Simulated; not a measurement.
## The (210) face of bcc Li (12-atom slab): surface electronic structure

Aim: the bands that angle-resolved photoemission would see on the (210) face of bcc Li (12-atom slab), and the vacuum level.

Main program and level: unnamed code; DFT, PBEsol, plane-wave PAW, default files, scalar-relativistic.

## 1. Set-up

It takes space group Im-3m (No. 229, cubic). Conventional cell: a = 3.509 Å, b = 3.509 Å, c = 3.509 Å, α = 90.00°, β = 90.00°, γ = 90.00°. Nearest to Li lie 8 Li at 3.04 Å.

## 2. The crystal that the slab is cut from

The crystal itself, as given and without relaxation, is the reference for what the surface changes.

File input.yaml:

```yaml
crystal:
  lattice:
    - [-1.75465, 1.75465, 1.75465]
    - [1.75465, -1.75465, 1.75465]
    - [1.75465, 1.75465, -1.75465]
  atoms:
    - { symbol: Li, position: [0.0, 0.0, 0.0] }
kpoints:
  mp_grid: { grid: [16, 16, 16] }
scf:
  occupations: { method: fermi_dirac, width: 0.05 }
  n_extra_bands: 12
hamiltonian:
  xc: pbesol
  pseudopotentials: { kind: paw }
output:
  forces: true
  stress: true
  efg: { contact_densities: true }
  dos:
    projected: true
    de: 0.05
    e_range: [-30, 12]
    nscf_kmesh: { grid: [22, 22, 22] }
```

The run is started by

```bash
$ dft run input.yaml --threads 2 --pin off --max-ram 4096MiB --backend cpu --events-out ev --progress --plain --runs-dir out
```

Numbers of over 12 decimals in the logs are rounded to 6 here.

The log of the run:

```text
scf.n_extra_bands = 12 over 2 filled bands (N_el = 3.0): the run solves 14 bands
Engine: dft, x86_64-unknown-linux-gnu
Pseudopotentials: kind: paw
Pseudopotential: Li, paw, valence charge 3, recommended cutoff 420 eV (normal), Li.paw
Functional definition: PBEsol
  exchange = pbesol_x
  correlation = pbesol_c
Crystal: 1 atoms, lattice volume = 21.609 Å³
Basis set: ecut = 420 eV, 429 PW (Γ), exchange–correlation on 48×48×48 points (8 copies of the dense FFT grid, shifted against one another)
Bands: 14, of which v1, the nominal top of the filled ones, is band 2 counted from 1 (1 counted from 0)
Symmetry: 48 space group operations
Space group: Im-3m (ITA 229), of the structure as read, at distance tolerance 2.8e-5 Å
k-points: 145 of 4096
Non-local potential: Li, projectors of the file, l = 0: 3, l = 1: 2, l = 2: 1
PAW form: soft (Blöchl's): semilocal exchange-correlation on the pseudo side does not see the compensation charge
PAW one-centre angular grid: Li, 110 points (default); XC on 64 Gauss nodes
Initial density: superposition of atomic densities (neutral atoms: chi_scale 0, normalization atom), corrected by the library's trained network
Initial wavefunctions: pseudopotential atomic-orbital guess
Functional: x = pbesol(κ = 0.804, μ = 0.123457), c = pbesol(β = 0.046)
SCF iter   1: F=—  HF=-202.996991 eV  |F-HF|=—  |Δ(HF+E_count)|=         —  Δρ=1.40e-3  dr2=1.27e-4  ethr=1.77e-3  ⟨swp⟩=4.5  Hψ=9878  notcnv=0  defer=413
preconditioner: auto → none  [metal: Δε(μ)=0.036 eV  Ē_g=21.195 eV  σ=0.050 eV  W_gap=0.18  n_scr=0 (ndim 8)  ℏωp=8.0 eV  f_vac=0.000  D(μ)=0.55/eV (n_scr^D=0)]
SCF iter   2: F=—  HF=-202.996508 eV  |F-HF|=—  |Δ(HF+E_count)|=   4.83e-4  Δρ=5.38e-4  dr2=1.80e-5  ethr=4.23e-6  ⟨swp⟩=2.0  Hψ=3371  notcnv=0  defer=668
SCF iter   3: F=—  HF=-202.996425 eV  |F-HF|=—  |Δ(HF+E_count)|=   8.33e-5  Δρ=1.89e-5  dr2=4.56e-8  ethr=6.00e-7  ⟨swp⟩=2.0  Hψ=1391  notcnv=0  defer=668
iter 4 did not close the SCF: its close was put off for the readings that it lacked (scf_convergence_deferred on its scf_iter line)
SCF iter   4: F=-202.996425 eV  HF=-202.996425 eV  |F-HF|=7.14e-10  |Δ(HF+E_count)|=   4.23e-7  Δρ=1.63e-6  dr2=3.34e-10  ethr=1.52e-9  ⟨swp⟩=2.0  Hψ=1392  notcnv=0  defer=668
iter 5 did not close the SCF: its close was put off for the readings that it lacked (scf_convergence_deferred on its scf_iter line)
SCF iter   5: F=-202.996425 eV  HF=-202.996425 eV  |F-HF|=8.53e-14  |Δ(HF+E_count)|=  7.66e-10  Δρ=2.59e-8  dr2=4.34e-14  ethr=1.11e-11  ⟨swp⟩=2.4  Hψ=1398  notcnv=0  defer=668
SCF iter   6: F=-202.996425 eV  HF=-202.996425 eV  |F-HF|=5.68e-14  |Δ(HF+E_count)|=  2.84e-14  Δρ=7.65e-10  dr2=4.52e-17  ethr=1.00e-12  ⟨swp⟩=5.2  Hψ=8732  notcnv=0
SCF 1 converged in 6 iterations: F = -202.996425 eV  dr2 = 4.52e-17
  greatest PAW one-centre occupation: 0.999 electrons in one spin orbital (limit 2), on the Li atom at site 0 (counted from 0), in its partial waves of l = 0
NSCF: frozen V_eff on 328 k-points
SCF converged after 6 iterations
Free energy (F): -202.996425 eV
Harris-Foulkes:  -202.996425 eV  (|F-HF|=5.68e-14)
Internal energy: -202.992116 eV  (E = F + TS)
E sigma→0 (E₀):  -202.994270 eV
Entropy (-TS):   -0.004309 eV (-4.309 meV/atom)
Fermi energy:    0.816696 eV
--- Per-component energies (eV) ---
  E_band       = -90.946376
  E_kinetic    = 20.952148
  E_local      = -133.908361  (includes V_loc(G=0)·N_el)
  E_nonlocal   = -33.222638
  E_hartree    = 39.754239
  E_xc         = -9.785655
  E_vxc        = -12.665770  (∫ρ·V_xc dr)
  E_paw        = -19.584264  (= ΣΔE_a)
  E_vpaw       = -11.610244  (= ΣTr[D̂ρ^β])
  E_aug_tail   = 0.000010  (compensation charges beyond the density's cutoff)
  E_ewald      = -67.197595
  E_smearing   = -0.004309  (= −TS)
  E_closure    = -0.000000  (closes the sum)
  Σ components = -202.996425   (vs F -202.996425, Δ=0.00e0)
--- Forces (eV/Å), atoms counted from 1 ---
  atom   1  Li     0.00000000     0.00000000     0.00000000
  max |Σ_I F_I| component: 7.70e-33 eV/Å
--- Stress (GPa, compression-positive) ---
       -0.798606      -0.000000       0.000000
       -0.000000      -0.798606       0.000000
       -0.000000      -0.000000      -0.798606
  P = ⅓ Tr σ = -0.7986 GPa (-7.986 kbar)
--- PAW observables at the nuclei: V_zz in 10²¹ V/m², potentials from the cell's mean, atoms counted from 1 ---
  atom   1  Li V_zz =    -0.000000   η = 0.0000   by run symmetry: forbidden
            electrostatic potential = -160.576647 V   contact ρ = 93.249284 e/Å³
--- Band table (eV; the first three rows and the last of 145) ---
  k-point 0: bands = [-45.2243, -2.6561, 14.8472, 14.8472, 14.8472, 19.3810, ... 8 higher]
  k-point 1: bands = [-45.2237, -2.5838, 14.3582, 14.4831, 14.7227, 18.2998, ... 8 higher]
  k-point 2: bands = [-45.2219, -2.3670, 12.9429, 13.7092, 14.3698, 17.2906, ... 8 higher]
  k-point 144: bands = [-45.1976, 6.1318, 6.1318, 6.1318, 8.3111, 8.3111, ... 8 higher]
```

Run time: 3 s. Hardware: 2 threads of Intel Xeon Platinum 8488C (Sapphire Rapids), shared host; peak memory 0.37 GiB; 4.5 s of CPU time.

In the SCF lines HF is the Harris–Foulkes energy and dr2 the Hartree energy of the density residual, in eV; the loop may stop once dr2 is under the threshold and the program's other checks hold. Hψ counts applications of the Hamiltonian.

This step gave:

| Property | Result |
| --- | --- |
| free energy | -202.9964 eV |
| energy at zero smearing | -202.9943 eV |
| smearing term TS | 0.004309 eV |
| Fermi energy | 0.8167 eV |
| symmetry operations | 48 |
| pressure | -0.7986 GPa |
| zero of energy | Fermi level |
| share of occupied states in no projected shell | 0.0879 of the occupied states in the window |
| DOS at the Fermi level | 0.485 states/eV/cell |

The DOS has structure finer than the step of the table below, so its rows give means over 0.5 eV, whole bins alone (the curve runs from -4.97 to 11.9 eV). Peaks (eV: height): total 0.33: 0.603, 3.23: 0.893, 5.92: 0.707, 11.32: 1.22; Li 2s -0.38: 0.346, 3.23: 0.443, 5.92: 0.215, 8.22: 0.0814; Li 2p* 0.42: 0.323, 11.32: 1.18.

* holds the states left over by the projection beside any projected weight of its own. DOS against E, zero at the Fermi level; means over each step; values in states/eV/cell:

```
E (eV)   total   Li 2s   Li 2p*
  -4.0       0       0        0
  -3.5  0.0327  0.0327   3.8e-5
  -3.0   0.151   0.150   5.5e-4
  -2.5   0.219   0.217  0.00211
  -2.0   0.270   0.265  0.00565
  -1.5   0.316   0.302   0.0132
  -1.0   0.359   0.330   0.0291
  -0.5   0.409   0.344   0.0647
   0.0   0.498   0.330    0.168
   0.5   0.563   0.248    0.315
   1.0   0.445   0.148    0.297
   1.5   0.327  0.0759    0.251
   2.0   0.202  0.0341    0.168
   2.5   0.118  0.0163    0.102
   3.0   0.413   0.157    0.255
   3.5   0.681   0.259    0.422
   4.0   0.528   0.117    0.411
   4.5   0.454  0.0600    0.394
   5.0   0.410  0.0340    0.376
   5.5   0.488  0.0643    0.423
   6.0   0.680   0.180    0.500
   6.5   0.641   0.107    0.534
   7.0   0.586  0.0583    0.528
   7.5   0.539  0.0324    0.507
   8.0   0.564  0.0552    0.509
   8.5   0.631  0.0686    0.563
   9.0   0.658  0.0441    0.614
   9.5   0.682  0.0269    0.655
  10.0   0.673  0.0171    0.656
  10.5   0.644  0.0148    0.630
  11.0   0.781  0.0208    0.760
  11.5    1.03  0.0281     1.00
```

Maxima picked by a test of local sharpness, so broad peaks and shoulders can be missing; peaks within 0.45 eV of a curve's cut are left out. Valence peaks, by row:

```
photon energy (eV)  binding energy (eV)  height (% of the maximum within 13 eV)  main shell  its share (%)
              21.2                 0.45                                     100       Li 2s          97.06
              40.8                  0.5                                     100       Li 2s          98.65
               150                  0.5                                     100       Li 2s          99.47
              1487                  0.5                                     100       Li 2s          99.95
              5415                  0.5                                     100       Li 2s          99.99
```

Recipe: projected DOS times atomic cross section and asymmetry factor (unpolarised light, 60° from the beam), occupied states only, Fermi edge at 77 K, a Lorentzian width of 0.1 eV growing by 0.05 eV per eV of binding energy, and a resolution of 0.2 eV. Curves are cut 10 eV under the photon energy, above any shell that the free atom's threshold puts out of reach, or at the lower edge of the window: 5 eV at 21.2 eV, 5 eV at 40.8 eV, 5 eV at 150 eV, 5 eV at 1486.7 eV and 5 eV at 5414.7 eV. Matrix elements of the solid and inelastic losses aren't modelled, nor non-dipole terms, which matter above 3 keV.

Share of each shell in the spectrum's area (%), by photon energy:

```
shell  21.2 eV  40.8 eV  150 eV  1486.7 eV  5414.7 eV
Li 2s     98.5     99.3    99.7      100.0      100.0
```

Cross sections used, in Mb an electron:

```csv
shell,21.2 eV,40.8 eV,150 eV,1486.7 eV,5414.7 eV
Li 2s,0.47,0.14,0.0070,1.1e-5,1.7e-7
```

At the Fermi level the DOS is 0.48 states/eV a cell.

## 3. Relaxing the atoms

System of this step: Li. The cell holds 12 atoms: 12 Li. Cell: a = 3.509 Å, b = 7.847 Å, c = 21.632 Å, α = 90.0°, β = 90.0°, γ = 90.0°. It derives from Li. How the cell was made: stoichiometric; both faces alike. Regions: L1, 1 atom (1 Li); L2, 1 atom (1 Li); L3, 1 atom (1 Li); mid, 4 atoms (4 Li); rest, 5 atoms (5 Li). Vacuum lies along c.

The cut or typed positions aren't at rest, and spectra shift with geometry, so the relaxation comes first. 4 atoms are held to stand for the bulk.

File input.yaml:

```yaml
crystal:
  lattice:
    - [3.5093, 0.0, 0.0]
    - [0.0, 7.8470333534, 0.0]
    - [0.0, 0.0, 21.6317366888]
  atoms:
    - { symbol: Li, position: [1.0, 0.316666667, 0.699515573] }
    - { symbol: Li, position: [0.5, 0.016666667, 0.663240014] }
    - { symbol: Li, position: [1.0, 0.716666667, 0.626964456] }
    - { symbol: Li, position: [0.5, 0.416666667, 0.590688897] }
    - { symbol: Li, position: [1.0, 0.116666667, 0.554413338] }
    - { symbol: Li, position: [0.5, 0.816666667, 0.518137779] }
    - { symbol: Li, position: [1.0, 0.516666667, 0.481862221] }
    - { symbol: Li, position: [0.5, 0.216666667, 0.445586662] }
    - { symbol: Li, position: [1.0, 0.916666667, 0.409311103] }
    - { symbol: Li, position: [0.5, 0.616666667, 0.373035544] }
    - { symbol: Li, position: [1.0, 0.316666667, 0.336759986] }
    - { symbol: Li, position: [0.5, 0.016666667, 0.300484427] }
kpoints:
  mp_grid: { grid: [8, 4, 1] }
scf:
  occupations: { method: fermi_dirac, width: 0.05 }
  n_extra_bands: 11
hamiltonian:
  xc: pbesol
  pseudopotentials: { kind: paw }
output:
  forces: true
  write_potential: true
  volumetric_format: []
relax:
  f_tol: 0.03
  max_steps: 45
  constraints: [{ sites: [4, 5, 6, 7] }]
```

The log of the run:

```text
[...]
Crystal: 12 atoms, lattice volume = 595.686 Å³
Basis set: ecut = 420 eV, 11597 PW (Γ), exchange–correlation on 48×108×300 points (8 copies of the dense FFT grid, shifted against one another)
Bands: 29, of which v1, the nominal top of the filled ones, is band 18 counted from 1 (17 counted from 0)
Symmetry: 4 space group operations
[...]
k-points: 15 of 32
[...]
SCF iter   1: F=—  HF=-2434.127971 eV  |F-HF|=—  |Δ(HF+E_count)|=         —  Δρ=1.25e-3  dr2=9.58e-2  ethr=1.77e-3  ⟨swp⟩=10.9  Hψ=2899  notcnv=0  defer=7
[...]
SCF iter   6: F=-2434.118811 eV  HF=-2434.118811 eV  |F-HF|=1.81e-8  |Δ(HF+E_count)|=   3.54e-7  Δρ=1.82e-6  dr2=8.33e-8  ethr=2.57e-9  ⟨swp⟩=7.7  Hψ=2370  notcnv=0
SCF 1 converged in 6 iterations: F = -2434.118811 eV  dr2 = 8.33e-8
[...]
relax step   1: F+E_penalty+E_count = -2434.11881068 eV  Δ(F+E_penalty+E_count) = +0.000e0 eV  max|allowed force component| = 1.381e-1 eV/Å  Δτ_max = 0.0000 Å  (6 SCF iters, dr2 threshold 2.25e-5 eV, accepted)
[...]
iter 1 solved again at ethr=1.25e-3 eV; its pass at ethr=3.10e-3 eV (dr2=4.49e-1 eV) is discarded
[...]
SCF iter   6: F=-2434.198165 eV  HF=-2434.198165 eV  |F-HF|=5.17e-9  |Δ(HF+E_count)|=   1.44e-6  Δρ=2.94e-6  dr2=2.28e-7  ethr=3.31e-9  ⟨swp⟩=9.2  Hψ=2208  notcnv=0
SCF 2 converged in 6 iterations: F = -2434.198165 eV  dr2 = 2.28e-7
relax step   2: F+E_penalty+E_count = -2434.19816511 eV  Δ(F+E_penalty+E_count) = -7.935e-2 eV  max|allowed force component| = 6.616e-2 eV/Å  Δτ_max = 0.1923 Å  (6 SCF iters, dr2 threshold 1.19e-6 eV, accepted)
[...]
SCF iter   6: F=-2434.215155 eV  HF=-2434.215155 eV  |F-HF|=2.02e-8  |Δ(HF+E_count)|=   8.52e-7  Δρ=2.21e-6  dr2=9.69e-8  ethr=2.78e-10  ⟨swp⟩=7.7  Hψ=2358  notcnv=0
SCF 3 converged in 6 iterations: F = -2434.215155 eV  dr2 = 9.69e-8
[...]
relax step   3: F+E_penalty+E_count = -2434.21515487 eV  Δ(F+E_penalty+E_count) = -1.699e-2 eV  max|allowed force component| = 2.587e-2 eV/Å  Δτ_max = 0.1893 Å  (6 SCF iters, accepted)
SCF iter   1: F=—  HF=-2434.217739 eV  |F-HF|=—  |Δ(HF+E_count)|=         —  Δρ=3.45e-4  dr2=4.90e-3  ethr=2.30e-4  ⟨swp⟩=3.0  Hψ=959  notcnv=0  defer=30
[...]
SCF iter   5: F=-2434.216798 eV  HF=-2434.216798 eV  |F-HF|=2.26e-8  |Δ(HF+E_count)|=   1.99e-7  Δρ=1.84e-6  dr2=9.07e-8  ethr=2.78e-10  ⟨swp⟩=8.7  Hψ=1985  notcnv=0
SCF 4 converged in 5 iterations: F = -2434.216798 eV  dr2 = 9.07e-8
relax step   4: F+E_penalty+E_count = -2434.21679754 eV  Δ(F+E_penalty+E_count) = -1.643e-3 eV  max|allowed force component| = 6.956e-3 eV/Å  Δτ_max = 0.0348 Å  (5 SCF iters, accepted)
NSCF: frozen V_eff on 15 k-points
the band table was solved once a step of the walk had ended and its energy, with any forces and stress, was formed, with the checks that follow a solve (2982 applications of the Hamiltonian). They found nothing against the state; the energy, forces and stress were not computed again (output.eigenvalues in the input reference)
WARN: The output density's exchange-correlation potential varies sharply where the density is thin. Do not read a vacuum level from v_tot or v_xc, or from such a field of the output density. On a cell that repeats whose density bears no net charge and no dipole along the vacuum's axis use v_es (v_loc + v_h of the components); under efield.dipole_correction with no amplitude use v_es + v_field, which holds any externa [...]
SCF converged after 5 iterations
Free energy (F): -2434.216798 eV
[...]
Internal energy: -2434.171003 eV  (E = F + TS)
E sigma→0 (E₀):  -2434.193900 eV
Entropy (-TS):   -0.045795 eV (-3.816 meV/atom)
Fermi energy:    -1.263217 eV
[...]
--- Forces (eV/Å), atoms counted from 1 ---
  atom   1  Li     0.00000000     0.00117232    -0.00582971
  atom   2  Li     0.00000000    -0.00458120     0.00068888
  atom   3  Li     0.00000000    -0.00204154     0.00308355
  atom   4  Li     0.00000000    -0.00037671     0.00695648
  atom   5  Li     0.00000000    -0.03548886    -0.02721435
  atom   6  Li     0.00000000    -0.00468828     0.07475687
  atom   7  Li     0.00000000     0.00468828    -0.07475687
  atom   8  Li     0.00000000     0.03548886     0.02721435
  atom   9  Li     0.00000000     0.00037671    -0.00695648
  atom  10  Li     0.00000000     0.00204154    -0.00308355
  atom  11  Li     0.00000000     0.00458120    -0.00068888
  atom  12  Li     0.00000000    -0.00117232     0.00582971
  max |Σ_I F_I| component: 1.73e-18 eV/Å
--- Band table (eV; the first three rows and the last of 15) ---
  k-point 0: bands = [... 14 lower, -2.8712, -2.7228, -2.6274, -2.0229, -1.9826, -1.5062, -0.8649, -0.6895, ... 7 higher]
  k-point 1: bands = [... 14 lower, -3.5235, -2.8225, -2.6141, -1.7443, -1.6425, -1.3704, -1.0176, -0.4963, ... 7 higher]
  k-point 2: bands = [... 14 lower, -3.5141, -3.2515, -2.4468, -2.0449, -1.1465, -0.9502, -0.8820, -0.5494, ... 7 higher]
  k-point 14: bands = [... 14 lower, -1.7882, -1.7882, -1.3182, -1.3182, -1.1322, -1.1322, -0.4426, -0.4426, ... 7 higher]
--- Relaxed structure (4 steps of the walk, 4 accepted, 0 SCFs on fresh bases) ---
  F+E_penalty+E_count = -2434.21679754 eV   max|allowed force component| = 6.956e-3 eV/Å
  atoms:
    - { symbol: Li, position: [1.0, 0.345328, 0.687398] }
    - { symbol: Li, position: [0.5, 0.022508, 0.656776] }
    - { symbol: Li, position: [1.0, 0.704168, 0.621844] }
    - { symbol: Li, position: [0.5, 0.407786, 0.581872] }
    - { symbol: Li, position: [1.0, 0.116667, 0.554413] }
    - { symbol: Li, position: [0.5, 0.816667, 0.518138] }
    - { symbol: Li, position: [1.0, 0.516667, 0.481862] }
    - { symbol: Li, position: [0.5, 0.216667, 0.445587] }
    - { symbol: Li, position: [1.0, 0.925547, 0.418128] }
    - { symbol: Li, position: [0.5, 0.629166, 0.378156] }
    - { symbol: Li, position: [1.0, 0.310825, 0.343224] }
    - { symbol: Li, position: [0.5, -0.011994, 0.312602] }
```

It took 24 s on 2 threads; peak memory 0.79 GiB.

Step by step:

```
step  energy less that of the first step (eV)  largest force component (eV/Å)
   1                                   0.0000                          0.1381
   2                                  -0.0794                          0.0662
   3                                  -0.0963                          0.0259
   4                                  -0.0980                          0.0070
```

The run keeps the 4 symmetry operations that it works with, so distortions that break them were not tested.

The atoms that moved most (Å):

```
atom     dx      dy      dz  length
 Li1  0.000   0.225  -0.262   0.345
Li12  0.000  -0.225   0.262   0.345
 Li4  0.000  -0.070  -0.191   0.203
 Li9  0.000   0.070   0.191   0.203
 Li3  0.000  -0.098  -0.111   0.148
Li10  0.000   0.098   0.111   0.148
 Li2  0.000   0.046  -0.140   0.147
Li11  0.000  -0.046   0.140   0.147
```

Numbers from this step:

```
free energy               : -2434.2168 eV
energy at zero smearing   : -2434.1939 eV
smearing term TS          : 0.04579 eV
Fermi energy              : -1.263 eV
symmetry operations       : 4
work function, upper face : 3.045 eV
work function, lower face : 3.045 eV
```

The relaxation ends 8.2 meV an atom lower, with a largest force component of 0.0070 eV/Å on the free atoms.

(Continued in part 2 of 3.)

[Logs are printed without paths, hosts, clocks, repeated set-up lines and the standing remarks that a program may print on its own settings, such as how far it seeks lower states.]

[Hosts, paths, dates, database ids (printed as entryN), source tags and the programs' standing remarks are cut or masked in the printed files.]

[Maps of the electrostatic potential energy from the program leave out the sawtooth potential of an applied field or a dipole correction, so their vacuum need not be flat; work functions include it.]
